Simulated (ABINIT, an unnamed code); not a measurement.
## Al2O3 (R-3): G0W0 with ABINIT, start to end

Aim: the G0W0 gap of Al2O3 (R-3) on LDA, step by step.

Main program and level: ABINIT 10.8.3; LDA and many-body steps on it, plane waves.

Most raw output is cut from this account.

### Step 1. The structure

Symmetry: R-3, No. 148, trigonal system. The conventional cell has a = 4.798 Å, b = 4.798 Å, c = 13.388 Å, α = 90.00°, β = 90.00°, γ = 120.00°. Nearest to Al lie 6 O at 1.91 Å. Nearest to Al lie 6 O at 1.92 Å. Nearest to Al lie 6 O at 1.83 to 2.00 Å. O has 4 Al at 1.83 to 2.00 Å nearest. Farther neighbours and most contacts between anions are not listed.

The cell and positions are those that the Materials Project relaxed with its own functionals (PBE, PBE+U or r2SCAN), kept fixed. This is not the form that Al2O3 usually takes at ambient conditions.

### Step 2. Ground state

This step: ABINIT 10.8.3; DFT, LDA, plane waves, norm-conserving pseudopotentials.

The ground-state density comes first.

Contents of run.abi:

```
acell 3*1.0 Angstrom
rprim 
  2.398800013908 1.384947833785 4.462708699993
  -2.398800013908 1.384947833785 4.462708699993
  0.000000000000 -2.769895667501 4.462708700014
ntypat 2
znucl 13 8
natom 10
typat 1 1 1 1 2 2 2 2 2 2
xred 
  0.000000000000 0.000000000000 0.000000000000
  0.500000000000 0.500000000000 0.500000000000
  0.693198150000 0.693198150000 0.693198150000
  0.306801850000 0.306801850000 0.306801850000
  0.396037710000 0.107972520000 0.720361470000
  0.892027480000 0.279638530000 0.603962290000
  0.279638530000 0.603962290000 0.892027480000
  0.720361470000 0.396037710000 0.107972520000
  0.107972520000 0.720361470000 0.396037710000
  0.603962290000 0.892027480000 0.279638530000
pp_dirpath "pseudos"
pseudos "Al.upf, O.upf"
ecut 36
ngkpt 6 6 6
nshiftk 1
shiftk 0 0 0
kptopt 1
chksymbreak 0
nband 33
occopt 1
tolvrs 1e-10
nstep 60
prtwf 0
optforces 0
optstress 0
indata_prefix "in"
outdata_prefix "out"
tmpdata_prefix "tmp"
```

Command:

```sh
OMP_NUM_THREADS=1 mpirun -n 4 abinit run.abi > log
```

Elapsed: 1.7 min, on 4 MPI ranks of Arm Neoverse V1, shared host; peak memory 0.54 GiB; 6.9 min of CPU time.

This step gave:

```
total energy               : -2970.7020 eV
gap                        : 6.028 eV
k of the valence top       : 0.1667, 0.1667, 0.1667
k of the conduction bottom : 0, 0, 0
least direct gap           : 6.045 eV
```

The gap is indirect, with the least direct gap 0.017 eV higher.

### Step 3. Empty states on the mesh, 2×2×2 mesh, 184 bands

The sums over transitions need many empty states on a uniform mesh; this step solves for them.

Edit run.abi of step 2 so:

```diff
@@ -23,3 +23,3 @@
 ecut 36
-ngkpt 6 6 6
+ngkpt 2 2 2
 nshiftk 1
@@ -28,9 +28,10 @@
 chksymbreak 0
-nband 33
-occopt 1
-tolvrs 1e-10
+iscf -2
+irdden 1
+istwfk *1
+nband 184
+nbdbuf 16
+tolwfr 1e-09
 nstep 60
-prtwf 0
-optforces 0
-optstress 0
+prtvol 0
 indata_prefix "in"
```

Wall time 53 s (4 MPI ranks); peak memory 0.46 GiB; 3.6 min of CPU time.

This step gave:

```
gap                                                           : 6.045 eV
k of the valence top                                          : 0, 0, 0
k of the conduction bottom                                    : 0, 0, 0
least direct gap                                              : 6.045 eV
k points computed                                             : 4
lowest point of the top converged band, above the valence top : 70.5782 eV
```

On this mesh the gap is 6.045 eV.

### Step 4. Screening, 2×2×2 mesh, 168 bands, screening to 176.9 eV

The RPA dielectric matrix is built and inverted for each q.

This step: RPA screening on LDA, plane waves, norm-conserving pseudopotentials.

Edit run.abi of step 3 so:

```diff
@@ -28,10 +28,11 @@
 chksymbreak 0
-iscf -2
-irdden 1
 istwfk *1
-nband 184
-nbdbuf 16
-tolwfr 1e-09
-nstep 60
-prtvol 0
+occopt 1
+irdwfk 1
+optdriver 3
+nband 168
+ecuteps 6.5
+inclvkb 2
+awtr 1
+symchi 1
 indata_prefix "in"
```

Wall time 53 s (4 MPI ranks); peak memory 1.6 GiB.

This step gave:

* ε∞ with local fields, on this mesh, along the program's q direction: 3.026
* the same without local fields: 3.293
* plasma frequency: 27.28 eV
* plane waves in the screening matrix: 477

Local fields lower ε∞ by 8 %. On a Γ-centred mesh this coarse the value itself is usually too large, while a short band sum pulls it down.

### Step 5. Self-energy, 2×2×2 mesh, 168 bands, screening to 176.9 eV

The self-energy is evaluated for the states that the input lists, and the levels follow from it, in one-shot runs by the linearised quasiparticle equation.

This step: G0W0 on LDA, plane waves, norm-conserving pseudopotentials.

Edit run.abi of step 4 so:

```diff
@@ -31,8 +31,15 @@
 irdwfk 1
-optdriver 3
+optdriver 4
 nband 168
+gwcalctyp 0
+ecutsigx 36
+symsigma 1
+nkptgw 1
+kptgw 
+  0.0000000000 0.0000000000 0.0000000000
+bdgw 
+  23 26
 ecuteps 6.5
-inclvkb 2
-awtr 1
-symchi 1
+irdscr 1
+ppmodel 1
 indata_prefix "in"
```

The job ended after 9.9 s (4 MPI ranks; peak memory 1.3 GiB).

This step gave:

```yaml
g0w0_gap_on_the_points_computed: 8.48 eV
starting_gap_on_the_mesh: 6.045 eV
k_of_the_valence_top: 0, 0, 0
k_of_the_conduction_bottom: 0, 0, 0
z_at_the_valence_top: 0.817
z_at_the_conduction_bottom: 0.856
least_direct_g0w0_gap_on_the_computed_points: 8.48 eV
```

The gap on the mesh goes from 6.04 eV to 8.48 eV, a correction of +2.44 eV.

Limits: finite bands, cutoff and mesh; coarse k mesh. v1 is the top filled band, c1 the lowest empty one. The levels before and after the correction (eV, zero at the valence-band top of each column):

|  | conduction bottom | valence top |
| --- | --- | --- |
| Kohn-Sham | 6.04 | 0.00 |
| G0W0 | 8.48 | 0.00 |

```csv
,level,energy (eV)
Kohn-Sham,Γ v2-v1,0.000
Kohn-Sham,Γ c1,6.045
Kohn-Sham,Γ c2,8.892
G0W0,Γ v2-v1,0.000
G0W0,Γ c1,8.480
G0W0,Γ c2,11.470
```

### Step 6. Where the time went

Times are wall times on 4 MPI ranks of Arm Neoverse V1, shared host, good to a factor of about two.

```csv
step,time,share,memory (GiB)
ground state,1.7 min,47 %,0.54
empty states on the mesh,53 s,24 %,0.46
screening,53 s,24 %,1.6
self-energy,9.9 s,4 %,1.3
```

### Step 7. Results

| Quantity | Value |
| --- | --- |
| LDA gap | 6.03 eV, indirect (only 17 meV under the direct gap) |
| G0W0 gap on the mesh | 8.48 eV |
| GW settings | 2×2×2 mesh, 168 bands, screening to 176.9 eV, Godby-Needs plasmon pole |
| known limits | not at the basis limit; coarse k mesh |

What this shows: G0W0 moves the gap on the mesh from 6.04 eV to 8.48 eV (+2.44 eV), with Z of 0.82 and 0.86 at the edges. Local fields lower the RPA ε∞ on this mesh from 3.29 to 3.03; a Γ-centred mesh this coarse tends to raise both, most where the direct gap is narrow, while a short band sum lowers them. Only 1 of the mesh's irreducible points was corrected, so a valley elsewhere could overtake. The dearest step here is «ground state». Bands and cutoff are finite, so the gap is not at the basis limit. The miss can reach some tenths of an eV and take either sign; the mesh is an error of its own. In the G0W0 run levels were corrected at 1 k point alone, so a gap called «on the mesh» is the least over those, and an edge elsewhere would be missed. The 2×2×2 mesh is coarse for this cell, which bears on the long-range parts of exchange and screening.

[Paths, hosts, dates, memory and timing lines, banners, echoed tables and standing remarks are left out of the program output.]

[Logs are printed without paths, hosts, clocks, repeated set-up lines and the standing remarks that a program may print on its own settings, such as how far it seeks lower states.]

[Runs of the session that timed out or met a known fault of the program may be left out.]

[Hosts, paths, dates, database ids (printed as entryN), source tags and the programs' standing remarks are cut or masked in the printed files.]

[G0W0 gaps are taken among the corrected bands and points alone; a level outside them can change the order at an edge.]

[Where the unnamed code stands beside ABINIT at settings called matched, ABINIT's density can come from a denser mesh and the files from another edition; pairs whose starting gaps differed by over 0.03 eV were left out, so agreement reads better than it is.]
